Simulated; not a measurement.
# The valence band of DyRuAsO as photoemission sees it

What would valence photoemission of DyRuAsO look like, and what sets its shape?

Method: DFT, PBE, plane-wave PAW, default files, scalar-relativistic, in the first sound run; inputs show where later runs differ.

In doubt: a part-filled 4f shell, where there is one, can sit in one of many states, so energies may not be the lowest and differences between runs may mislead; derivatives with an open 4f shell can jump between states, which bears on forces and vibrations.

### 1. The structure

Symmetry: P4/nmm, No. 129, tetragonal system. Conventional cell: a = 4.017 Å, b = 4.017 Å, c = 8.033 Å, α = 90.00°, β = 90.00°, γ = 90.00°. Nearest to Dy lie 4 O at 2.27 Å. Nearest to Ru lie 4 As at 2.42 Å. Nearest to As lie 4 Ru at 2.42 Å. O has 4 Dy at 2.27 Å nearest. Farther neighbours and most contacts between anions are not listed.

### 2. Self-consistent run, DOS and bands

The base run gives the projected DOS, from which the spectra are built. The DOS is taken on a denser mesh than the density.

The input, input.yaml:

```yaml
crystal:
  lattice:
    - [4.01728, 0.0, 0.0]
    - [0.0, 4.01728, 0.0]
    - [0.0, 0.0, 8.03272]
  atoms:
    - { symbol: Dy, position: [0.0, 0.5, 0.86843], spin: 5.0 }
    - { symbol: Dy, position: [0.5, 0.0, 0.13157], spin: 5.0 }
    - { symbol: Ru, position: [0.5, 0.5, 0.5], spin: 1.0 }
    - { symbol: Ru, position: [0.0, 0.0, 0.5], spin: 1.0 }
    - { symbol: As, position: [0.0, 0.5, 0.33253] }
    - { symbol: As, position: [0.5, 0.0, 0.66747] }
    - { symbol: O, position: [0.5, 0.5, 0.0] }
    - { symbol: O, position: [0.0, 0.0, 0.0] }
magnetization:
  spin_polarized: true
kpoints:
  mp_grid: { grid: [6, 6, 4] }
  band_path:
    path:
      - [[0.0, 0.0, 0.0], [0.0, 0.5, 0.0], [0.5, 0.5, 0.0], [0.0, 0.0, 0.0], [0.0, 0.0, 0.5], [0.0, 0.5, 0.5], [0.5, 0.5, 0.5], [0.0, 0.0, 0.5]]
      - [[0.0, 0.5, 0.0], [0.0, 0.5, 0.5]]
      - [[0.5, 0.5, 0.0], [0.5, 0.5, 0.5]]
    npoints: 10
scf:
  occupations: { method: fermi_dirac, width: 0.02 }
  n_extra_bands: 20
hamiltonian:
  xc: pbe
  pseudopotentials: { kind: paw }
output:
  forces: true
  stress: true
  dos:
    projected: true
    de: 0.05
    e_range: [-30, 12]
    nscf_kmesh: { grid: [10, 10, 6] }
  fatbands: true
  write_density: true
  write_potential: true
  elf: true
  volumetric_format: npy
```

The run is started by

```console
> dft run input.yaml --threads 4 --pin off --max-ram 8192MiB --backend cpu --events-out ev --progress --plain --runs-dir out
```

Numbers of over 12 decimals in the logs are rounded to 6 here.

Log:

```text
Dy: projections on atomic orbitals take those of the free atom [Kr 4d10] 4f10 5s2 5p6 5d0 6s2, of charge +0.00 (hamiltonian.pseudopotentials.projection_atoms); the dataset's partial waves leave at most 3.1e-4 of an orbital's norm unspanned inside its sphere
scf.n_extra_bands = 20 over 57 filled bands (N_el = 114.0): the run solves 77 bands
Engine: dft, aarch64-unknown-linux-gnu
Pseudopotentials: kind: paw
Pseudopotential: Dy, paw, valence charge 20, recommended cutoff 420 eV (normal), Dy.paw
Pseudopotential: Ru, paw, valence charge 16, recommended cutoff 420 eV (normal), Ru.paw
Pseudopotential: As, paw, valence charge 15, recommended cutoff 420 eV (normal), As.paw
Pseudopotential: O, paw, valence charge 6, recommended cutoff 420 eV (normal), O.paw
Functional definition: PBE
  parameter kappa = 0.804
  parameter beta = 0.066725
  exchange = pbe_x(kappa = kappa, mu = beta*pi^2/3)
  correlation = pbe_c(beta = beta)
Crystal: 8 atoms, lattice volume = 129.636 Å³
Basis set: ecut = 420 eV, 2547 PW (Γ), exchange–correlation on 54×54×108 points (8 copies of the dense FFT grid, shifted against one another)
Bands: 77, of which v1, the nominal top of the filled ones, is band 57 counted from 1 (56 counted from 0)
Symmetry: 16 space group operations
Space group: P4/nmm (ITA 129), of the structure as read, at distance tolerance 5.1e-5 Å
Magnetic group: BNS 129.411 (UNI 1071), of the structure as read, at distance tolerance 5.1e-5 Å
k-points: 30 of 144
Non-local potential: Dy, projectors of the file, l = 0: 3, l = 1: 2, l = 2: 2, l = 3: 3
Non-local potential: Ru, projectors of the file, l = 0: 3, l = 1: 2, l = 2: 2, l = 3: 1
Non-local potential: As, projectors of the file, l = 0: 2, l = 1: 2, l = 2: 3, l = 3: 1
Non-local potential: O, projectors of the file, l = 0: 2, l = 1: 2, l = 2: 1
PAW form: soft (Blöchl's): semilocal exchange-correlation on the pseudo side does not see the compensation charge
PAW one-centre angular grid: Dy, 590 points (default); XC on 64 Gauss nodes
PAW one-centre angular grid: Ru, 590 points (default); XC on 64 Gauss nodes
PAW one-centre angular grid: As, 590 points (default); XC on 64 Gauss nodes
PAW one-centre angular grid: O, 110 points (default); XC on 64 Gauss nodes
Initial density: superposition of atomic densities (chi_scale 0.1, normalization cell, long waves kept (reshape's long-wave potential 0.04 eV rms))
Starting moments: Σ|m| = 12 μB on 4 of 8 sites
Initial wavefunctions: pseudopotential atomic-orbital guess
Functional: x = pbe(κ = 0.804, μ = 0.219515), c = pbe(β = 0.066725)
SCF iter   1: F=—  HF=-43835.908711 eV  |F-HF|=—  |Δ(HF+E_count)|=         —  Δρ=4.83e-2 (↑4.83e-2 ↓4.29e-2)  dr2=1.06e1  dr2_m=6.05e-1  M=9.503 μB ∫|m|=9.611 μB  β_m=0.30  ethr=3.10e-3  ⟨swp⟩=5.9  Hψ=15532  notcnv=0  defer=44
Mixer restart at iter 1: flushing history
preconditioner: auto → Kerker (q_TF=auto, 2.670 Å⁻¹)  [metal: Δε(μ)=0.005 eV  Ē_g=16.571 eV  σ=0.020 eV  W_gap=0.06  n_scr=38 (ndim 8)  ℏωp=31.6 eV  f_vac=0.000  D(μ)=16.98/eV (n_scr^D=240)]
spin=Collinear: Kerker preconditioning applied to the charge; magnetization (m = ρ↑ − ρ↓) channel mixes plain (no charge-response kernel on spin).
SCF iter   2: F=—  HF=-43825.757976 eV  |F-HF|=—  |Δ(HF+E_count)|=    1.02e1  Δρ=3.61e-2 (↑3.61e-2 ↓2.18e-2)  dr2=4.17e0  dr2_m=3.11e-1  M=9.519 μB ∫|m|=9.598 μB  β_m=0.44  ethr=3.10e-3  ⟨swp⟩=2.8  Hψ=7336  notcnv=0  defer=687
SCF iter   3: F=—  HF=-43823.516658 eV  |F-HF|=—  |Δ(HF+E_count)|=    2.24e0  Δρ=2.39e-2 (↑2.39e-2 ↓1.45e-2)  dr2=3.42e0  dr2_m=7.77e-2  M=9.648 μB ∫|m|=9.692 μB  β_m=0.72  ethr=3.10e-3  ⟨swp⟩=2.4  Hψ=6034  notcnv=0  defer=639
SCF iter   4: F=—  HF=-43824.831188 eV  |F-HF|=—  |Δ(HF+E_count)|=    1.31e0  Δρ=2.65e-2 (↑2.65e-2 ↓1.84e-2)  dr2=7.89e0  dr2_m=6.48e-2  M=9.281 μB ∫|m|=9.452 μB  β_m=0.61  ethr=3.00e-3  ⟨swp⟩=3.1  Hψ=7660  notcnv=0  defer=631  recentre
SCF iter   5: F=—  HF=-43823.561209 eV  |F-HF|=—  |Δ(HF+E_count)|=    1.27e0  Δρ=1.86e-2 (↑1.86e-2 ↓1.58e-2)  dr2=4.93e0  dr2_m=2.18e-2  M=9.297 μB ∫|m|=9.456 μB  β_m=0.67  ethr=3.00e-3  ⟨swp⟩=2.7  Hψ=5894  notcnv=0  defer=538
SCF iter   6: F=—  HF=-43819.506192 eV  |F-HF|=—  |Δ(HF+E_count)|=    4.06e0  Δρ=1.65e-2 (↑1.13e-2 ↓1.65e-2)  dr2=2.68e0  dr2_m=3.91e-2  M=9.299 μB ∫|m|=9.639 μB  β_m=0.62  ethr=3.00e-3  ⟨swp⟩=3.6  Hψ=8839  notcnv=0  defer=550
SCF iter   7: F=—  HF=-43817.391307 eV  |F-HF|=—  |Δ(HF+E_count)|=    2.11e0  Δρ=7.83e-3 (↑6.43e-3 ↓7.83e-3)  dr2=2.98e-1  dr2_m=3.14e-2  M=9.420 μB ∫|m|=9.732 μB  β_m=0.81  ethr=2.35e-3  ⟨swp⟩=3.8  Hψ=7671  notcnv=0  defer=494
SCF iter   8: F=—  HF=-43818.690157 eV  |F-HF|=—  |Δ(HF+E_count)|=    1.30e0  Δρ=6.55e-3 (↑4.30e-3 ↓6.55e-3)  dr2=1.78e-1  dr2_m=1.16e-2  M=9.630 μB ∫|m|=9.845 μB  β_m=0.90  ethr=2.62e-4  ⟨swp⟩=3.0  Hψ=6791  notcnv=0  defer=501
SCF iter   9: F=—  HF=-43821.494605 eV  |F-HF|=—  |Δ(HF+E_count)|=    2.80e0  Δρ=5.72e-3 (↑3.33e-3 ↓5.72e-3)  dr2=1.96e-1  dr2_m=1.17e-2  M=9.719 μB ∫|m|=9.917 μB  β_m=0.95  ethr=1.56e-4  ⟨swp⟩=4.5  Hψ=10882  notcnv=0  defer=501
[...]
iteration 14: the lowest order of the open f orbitals that was found in this iteration's bands is taken; the next order that was found lies 131 meV over it there
[...]
SCF 1 converged in 29 iterations: F = -43824.435191 eV  dr2 = 2.40e-8
  greatest PAW one-centre occupation: 0.999 electrons in one spin orbital (limit 2), on the As atom at site 5 (counted from 0), in its partial waves of l = 2
Symmetry: 4 space group operations
k-points: 56 of 144
Initial density: read from a saved state, or passed on in memory by an earlier SCF of this step, an earlier step, the calling program or the single point that the run made first
Starting moments: Σ|m| = 12 μB on 4 of 8 sites; this step starts from the density that it was given
Initial wavefunctions: those read from a saved state, or passed on in memory by an earlier step or the calling program
[...]
preconditioner: auto → Kerker (q_TF=auto, 2.670 Å⁻¹)  [metal: Δε(μ)=0.003 eV  Ē_g=10.914 eV  σ=0.020 eV  W_gap=0.04  n_scr=38 (ndim 8)  ℏωp=28.1 eV  f_vac=0.000  D(μ)=7.42/eV (n_scr^D=60)]
spin=Collinear: Kerker preconditioning applied to the charge; magnetization (m = ρ↑ − ρ↓) channel mixes plain (no charge-response kernel on spin).
SCF iter   2: F=—  HF=-43824.435171 eV  |F-HF|=—  |Δ(HF+E_count)|=   1.94e-5  Δρ=2.62e-4 (↑1.15e-4 ↓2.62e-4)  dr2=1.90e-4  dr2_m=1.53e-5  M=9.779 μB ∫|m|=9.829 μB  ethr=8.77e-7  ⟨swp⟩=2.0  Hψ=26795  notcnv=0
SCF iter   3: F=—  HF=-43824.435191 eV  |F-HF|=—  |Δ(HF+E_count)|=   1.96e-5  Δρ=7.94e-5 (↑1.94e-5 ↓7.94e-5)  dr2=2.04e-5  dr2_m=1.64e-6  M=9.781 μB ∫|m|=9.830 μB  ethr=2.63e-7  ⟨swp⟩=1.0  Hψ=17696  notcnv=0
SCF iter   4: F=—  HF=-43824.435191 eV  |F-HF|=—  |Δ(HF+E_count)|=   1.48e-7  Δρ=5.91e-6 (↑2.03e-6 ↓5.91e-6)  dr2=1.32e-7  dr2_m=9.78e-9  M=9.782 μB ∫|m|=9.831 μB  ethr=2.43e-8  ⟨swp⟩=1.0  Hψ=17696  notcnv=0
SCF iter   5: F=-43824.435191 eV  HF=-43824.435191 eV  |F-HF|=6.79e-9  |Δ(HF+E_count)|=   2.20e-9  Δρ=1.41e-6 (↑3.65e-7 ↓1.41e-6)  dr2=6.75e-9  dr2_m=5.31e-10  M=9.782 μB ∫|m|=9.831 μB  ethr=8.77e-11  ⟨swp⟩=1.3  Hψ=17759  notcnv=0
an SCF along what the orbitals of the run's state read of its open shells (or to have them read: on a GPU, or by another smearing), with 12 of the crystal's symmetry operations given up (56 k-points in place of 30), reached no lower state that the run goes on to. This is no proof of a minimum
k-points: 48 of 144 (time reversal used)
iter 1 solved again at ethr=2.10e-11 eV; its pass at ethr=8.77e-7 eV (dr2=2.40e-8 eV) is discarded
SCF iter   1: F=—  HF=-43824.435191 eV  |F-HF|=—  |Δ(HF+E_count)|=         —  Δρ=2.93e-6 (↑7.27e-7 ↓2.93e-6)  dr2=2.40e-8  dr2_m=2.53e-9  M=9.782 μB ∫|m|=9.831 μB  ethr=2.10e-11  ⟨swp⟩=1.0  Hψ=28510  notcnv=0
spin=Collinear: Kerker preconditioning applied to the charge; magnetization (m = ρ↑ − ρ↓) channel mixes plain (no charge-response kernel on spin).
SCF iter   2: F=—  HF=-43824.435172 eV  |F-HF|=—  |Δ(HF+E_count)|=   1.81e-5  Δρ=2.72e-4 (↑1.17e-4 ↓2.72e-4)  dr2=2.11e-4  dr2_m=1.67e-5  M=9.779 μB ∫|m|=9.829 μB  ethr=8.77e-7  ⟨swp⟩=2.0  Hψ=23051  notcnv=0
SCF iter   3: F=—  HF=-43824.435191 eV  |F-HF|=—  |Δ(HF+E_count)|=   1.85e-5  Δρ=8.18e-5 (↑1.94e-5 ↓8.18e-5)  dr2=2.12e-5  dr2_m=1.75e-6  M=9.781 μB ∫|m|=9.830 μB  ethr=2.85e-7  ⟨swp⟩=1.0  Hψ=15168  notcnv=0
SCF iter   4: F=—  HF=-43824.435191 eV  |F-HF|=—  |Δ(HF+E_count)|=   3.83e-7  Δρ=8.61e-6 (↑2.09e-6 ↓8.61e-6)  dr2=2.35e-7  dr2_m=2.04e-8  M=9.782 μB ∫|m|=9.831 μB  ethr=2.53e-8  ⟨swp⟩=1.0  Hψ=15168  notcnv=0
SCF iter   5: F=-43824.435191 eV  HF=-43824.435191 eV  |F-HF|=8.73e-11  |Δ(HF+E_count)|=   5.36e-9  Δρ=2.03e-7 (↑1.24e-7 ↓2.03e-7)  dr2=9.91e-11  dr2_m=8.96e-12  M=9.782 μB ∫|m|=9.831 μB  ethr=8.77e-11  ⟨swp⟩=1.0  Hψ=15170  notcnv=0
an SCF along what the orbitals of the run's state read of its open shells (or to have them read: on a GPU, or by another smearing), with 12 of the crystal's symmetry operations given up (48 k-points in place of 30), reached no lower state that the run goes on to. This is no proof of a minimum
NSCF: frozen V_eff on 93 k-points
NSCF: frozen V_eff on 84 k-points
SCF converged after 29 iterations
Magnetization: 9.7817 μB (61.8908 up, 52.1092 down)
Absolute magnetization: 9.8266 μB (∫|ρ↑−ρ↓|, with the PAW one-centre terms)
Spin contamination: 0.0692 ħ² per cell (⟨S²⟩ above its minimum at these occupations)
Per-site moments (μB) at R_I (Å): [(4.735183, 0.936257), (4.735183, 0.936257), (0.031314, 0.997219), (0.031314, 0.997219), (0.00256866, 0.997219), (0.00256866, 0.997219), (0.039876, 0.936257), (0.039876, 0.936257)]
Free energy (F): -43824.435191 eV
Harris-Foulkes:  -43824.435191 eV  (|F-HF|=2.31e-8)
Internal energy: -43824.425476 eV  (E = F + TS)
E sigma→0 (E₀):  -43824.430333 eV
Entropy (-TS):   -0.009714 eV (-1.214 meV/atom)
Fermi energy:    15.283094 eV
--- Per-component energies (eV) ---
  E_band       = -488.830149
  E_kinetic    = 2339.961953
  E_local      = -13209.089938  (includes V_loc(G=0)·N_el)
  E_nonlocal   = 974.772677
  E_hartree    = 5684.531518
  E_xc         = -1062.897924
  E_vxc        = -1258.833291  (∫ρ·V_xc dr)
  E_paw        = -24718.686810  (= ΣΔE_a)
  E_vpaw       = -704.712586  (= ΣTr[D̂ρ^β])
  E_aug_tail   = 0.004539  (compensation charges beyond the density's cutoff)
  E_ewald      = -13833.021491
  E_smearing   = -0.009714  (= −TS)
  E_closure    = 0.000000  (closes the sum)
  Σ components = -43824.435191   (vs F -43824.435191, Δ=0.00e0)
--- Forces (eV/Å), atoms counted from 1 ---
  atom   1  Dy     0.00000000     0.00000000     0.08710636
  atom   2  Dy    -0.00000000     0.00000000    -0.08710636
  atom   3  Ru    -0.00000000     0.00000000     0.00000000
  atom   4  Ru     0.00000000     0.00000000    -0.00000000
  atom   5  As    -0.00000000     0.00000000    -0.14696838
  atom   6  As     0.00000000     0.00000000     0.14696838
  atom   7  O     -0.00000000     0.00000000     0.00000000
  atom   8  O      0.00000000     0.00000000     0.00000000
  max |Σ_I F_I| component: 5.55e-17 eV/Å
--- Stress (GPa, compression-positive) ---
        4.053763      -0.000000       0.000000
       -0.000000       4.053763       0.000000
        0.000000       0.000000       3.288687
  P = ⅓ Tr σ = 3.7987 GPa (37.987 kbar)
--- Band table (eV; the first three rows and the last of 60) ---
  k-point 0 ↑: bands = [... 53 lower, 12.6805, 12.6805, 13.1482, 13.1482, 14.1754, 14.9968, 15.5614, 15.6320, ... 16 higher]
  k-point 1 ↑: bands = [... 53 lower, 12.6640, 12.6640, 13.1743, 13.1743, 14.2700, 15.0595, 15.5607, 15.6596, ... 16 higher]
  k-point 2 ↑: bands = [... 53 lower, 12.6493, 12.6493, 13.1975, 13.1975, 14.3699, 15.1002, 15.5599, 15.6880, ... 16 higher]
  k-point 29 ↓: bands = [... 53 lower, 15.0057, 15.5671, 15.5671, 15.6465, 15.6465, 15.9655, 15.9655, 16.2240, ... 16 higher]
```

Elapsed: 10 min, on 4 threads of Arm Neoverse N1, shared host; peak memory 3.5 GiB; 39 min of CPU time.

Numbers from this step:

- free energy: -43824.4352 eV
- energy at zero smearing: -43824.4303 eV
- smearing term TS: 0.009714 eV
- Fermi energy: 15.28 eV
- magnetization: 9.782 μB
- absolute magnetization: 9.827 μB
- site moments: 4.735, 4.735, 0.03131, 0.03131, 0.002569, 0.002569, 0.03988, 0.03988 μB
- symmetry operations: 16
- pressure: 3.799 GPa
- zero of energy: Fermi level
- share of occupied states in no projected shell: 0.0049 of the occupied states in the window
- DOS at the Fermi level: 6.063 states/eV/cell

The electronic bands at the labelled points (eV, zero at the Fermi level; # counts the bands kept):

```csv
point,up #32,up #33,up #35,up #36,down #23,down #24,down #25,down #26
Γ,0.29,0.36,1.36,1.76,0.13,0.20,0.20,0.32
halfway,-0.48,-0.38,1.75,1.94,-0.22,-0.17,0.04,0.13
X,-1.59,-0.85,1.92,1.92,-0.28,-0.28,0.17,0.17
halfway,-1.49,-0.77,0.73,0.73,-0.28,-0.28,0.16,0.16
M,-1.76,-0.72,-0.34,-0.34,-0.32,-0.32,-0.30,-0.30
halfway,-0.72,-0.72,1.40,1.77,-0.26,-0.22,0.04,0.13
Γ,0.29,0.36,1.36,1.76,0.13,0.20,0.20,0.32
halfway,0.29,0.39,1.27,1.76,0.12,0.28,0.28,0.32
Z,0.29,0.42,1.31,1.76,0.10,0.32,0.41,0.41
halfway,-0.48,-0.42,1.84,2.15,-0.18,-0.12,0.02,0.14
R,-1.57,-1.03,2.10,2.10,-0.29,-0.29,0.12,0.12
halfway,-1.42,-0.80,0.53,0.53,-0.29,-0.29,0.14,0.14
A,-1.68,-0.84,-0.34,-0.34,-0.34,-0.34,-0.26,-0.26
halfway,-0.72,-0.66,1.12,1.61,-0.27,-0.21,0.00,0.20
Z,0.29,0.42,1.31,1.76,0.10,0.32,0.41,0.41
jump to X,-1.59,-0.85,1.92,1.92,-0.28,-0.28,0.17,0.17
halfway,-1.58,-0.94,2.01,2.01,-0.28,-0.28,0.14,0.14
R,-1.57,-1.03,2.10,2.10,-0.29,-0.29,0.12,0.12
jump to M,-1.76,-0.72,-0.34,-0.34,-0.32,-0.32,-0.30,-0.30
halfway,-1.72,-0.78,-0.34,-0.34,-0.34,-0.34,-0.28,-0.28
A,-1.68,-0.84,-0.34,-0.34,-0.34,-0.34,-0.26,-0.26
```

Of the projections kept (Dy s, Dy d, Dy f, Ru s, Ru d, As s, As p, O s, O p, not projected), the largest for each band there; the rest of the weight can lie on other orbitals:

```csv
point,up #32,up #33,up #35,up #36,down #23,down #24,down #25,down #26
Γ,Ru d 0.99,Ru d 0.65,As p 0.27,Ru d 1.00,Dy f 0.88,Dy f 0.51,Dy f 0.51,Ru d 0.99
X,Ru d 0.91,Ru d 0.70,Ru d 0.29,Ru d 0.29,Dy f 0.97,Dy f 0.97,Dy f 0.89,Dy f 0.89
M,As p 0.70,Ru d 0.59,Ru d 0.99,Ru d 0.99,Dy f 0.92,Dy f 0.92,Dy f 0.99,Dy f 0.99
Γ,Ru d 0.99,Ru d 0.65,As p 0.27,Ru d 1.00,Dy f 0.88,Dy f 0.51,Dy f 0.51,Ru d 0.99
Z,Ru d 0.99,Ru d 0.61,As p 0.38,Ru d 1.00,Dy f 0.87,Ru d 0.99,Dy f 0.99,Dy f 0.99
R,Ru d 0.91,Ru d 0.77,As p 0.37,As p 0.37,Dy f 0.97,Dy f 0.97,Dy f 0.93,Dy f 0.93
```

The DOS has structure finer than the step of the table below, so its rows give means over 1 eV, whole bins alone (the curve runs from -25.0 to 6.08 eV). Peaks (eV: height): total -3.6: 24.3, -2.7: 26.1, -0.3: 28.0, 1.0: 22.6; Dy 4f -3.6: 17.0, -2.7: 17.5, -0.3: 23.7, 1.0: 20.8; Ru 4d -3.4: 3.68, -2.6: 3.24, -0.9: 7.59, 2.0: 4.37; O 2p -4.7: 4.75, -4.4: 5.39, -3.3: 3.56, -2.8: 3.43; As 4p -5.1: 2.94, -4.7: 2.30, -3.3: 2.19, -2.6: 2.01.

* holds the states left over by the projection beside any projected weight of its own. The DOS by E, zero at the Fermi level; means over each step; 7 of 14 lines; values in states/eV/cell:

```csv
E (eV),total,Dy 4f,Ru 4d,O 2p,As 4p,Dy 5d,As 4s
-24,0.189,1.8e-4,8.3e-5,4.0e-4,0.00132,0.00660,5.4e-5
-23,5.10,0.00207,0.00196,0.0705,0.0140,0.0651,0.00167
-22,2.65,0.00218,0.00149,0.0228,0.0120,0.0792,0.00170
-21,4.06,7.2e-4,0.00197,0.0720,0.00995,0.0234,0.00112
-20,0,0,0,0,0,0,0
-19,0,0,0,0,0,0,0
-18,0.946,0.0116,2.6e-5,7.1e-4,5.1e-4,0.119,8.2e-5
-17,3.05,0.0234,1.4e-4,0.00251,0.00197,0.312,2.0e-4
-16,0.00405,0,0,0,0,3.7e-4,0
-15,0,0,0,0,0,0,0
-14,0,0,0,0,0,0,0
-13,0,0,0,0,0,0,0
-12,0.900,7.4e-4,0.0284,0.00124,0.0132,0.0577,0.518
-11,3.10,0.00453,0.366,0.00440,0.0184,0.251,2.20
-10,0,0,0,0,0,0,0
-9,0,0,0,0,0,0,0
-8,0,0,0,0,0,0,0
-7,0,0,0,0,0,0,0
-6,1.09,0.0218,0.231,0.241,0.305,0.152,0.00615
-5,7.90,0.477,1.49,2.50,1.81,0.894,0.0469
-4,15.2,7.97,1.87,2.75,1.51,0.811,0.0359
-3,13.7,5.26,2.98,2.89,1.71,0.481,0.0577
-2,4.23,0.539,1.98,0.889,0.441,0.184,0.0551
-1,6.14,0.342,4.66,0.149,0.560,0.178,0.0908
0,10.3,7.49,1.92,0.162,0.348,0.191,0.0433
1,7.18,5.61,0.608,0.186,0.361,0.242,0.0229
2,5.10,0.145,2.23,0.167,1.37,0.729,0.0462
3,1.44,0.0177,0.330,0.0533,0.432,0.399,0.0549
4,4.36,0.00459,0.329,0.154,0.279,2.75,0.361
5,5.44,0.00686,0.251,0.225,0.377,3.31,0.220
```

Sums over each group's atoms; a table of it gives point samples, which can step over narrow peaks. The DOS of the group by E, zero at the Fermi level; 7 of 12 lines; values in states/eV:

```csv
E (eV),Dy1: Dy 4f,Ru3: Ru 4d,O7: O 2p,As5: As 4p,Dy1: Dy 5d,As5: As 4s,Ru3: Ru 5s
-24,0,0,0,0,0,0,0
-23,5.9e-4,2.8e-4,0.0240,0.00297,0.0226,5.1e-4,0.00116
-22,0.00318,0.00142,0.0270,0.0120,0.101,0.00260,0.00521
-21,5.8e-4,0.00384,0.0587,0.0139,0.0221,0.00127,0.00689
-20,0,0,0,0,0,0,0
-19,0,0,0,0,0,0,0
-18,0.00581,0,9.4e-5,3.2e-6,0.0551,0,5.9e-5
-17,0.0242,1.9e-4,0.00332,0.00222,0.339,1.0e-4,0.00141
-16,0,0,0,0,0,0,0
-15,0,0,0,0,0,0,0
-14,0,0,0,0,0,0,0
-13,0,0,0,0,0,0,0
-12,8.9e-4,0.0156,0.00166,0.0177,0.0484,0.614,0.361
-11,0.00676,0.477,0.00423,0.0212,0.330,2.72,0.0712
-10,0,0,0,0,0,0,0
-9,0,0,0,0,0,0,0
-8,0,0,0,0,0,0,0
-7,0,0,0,0,0,0,0
-6,0.00185,0.0517,0.0672,0.0574,0.0505,8.4e-4,0.00488
-5,0.294,1.18,1.78,1.76,0.683,0.0566,0.338
-4,8.70,1.86,1.77,1.54,0.533,0.0362,0.0823
-3,2.56,2.76,2.70,1.41,0.352,0.0420,0.0680
-2,0.160,1.45,0.389,0.302,0.106,0.0373,0.00274
-1,0.264,5.72,0.182,0.657,0.195,0.109,0.0562
0,4.28,1.79,0.119,0.332,0.249,0.0233,0.0284
1,11.0,0.573,0.140,0.316,0.225,0.0505,0.0297
2,0.144,3.57,0.179,1.66,0.877,0.0592,0.102
3,0.00930,0.216,0.0348,0.320,0.319,0.0244,0.0102
4,0.00413,0.388,0.155,0.281,2.98,0.448,0.0864
5,0.00529,0.231,0.187,0.361,2.98,0.231,0.123
6,0.00476,0.229,0.344,0.612,3.65,0.0792,0.286
```

(Continued in part 2 of 5.)

[Logs are printed without paths, hosts, clocks, repeated set-up lines and the standing remarks that a program may print on its own settings, such as how far it seeks lower states.]

[Hosts, paths, dates, database ids (printed as entryN), source tags and the programs' standing remarks are cut or masked in the printed files.]

[Maps of the electrostatic potential energy from the program leave out the sawtooth potential of an applied field or a dipole correction, so their vacuum need not be flat; work functions include it.]

[Peak lists hold at most the 14 tallest peaks of each spectrum; further lines can be left out.]
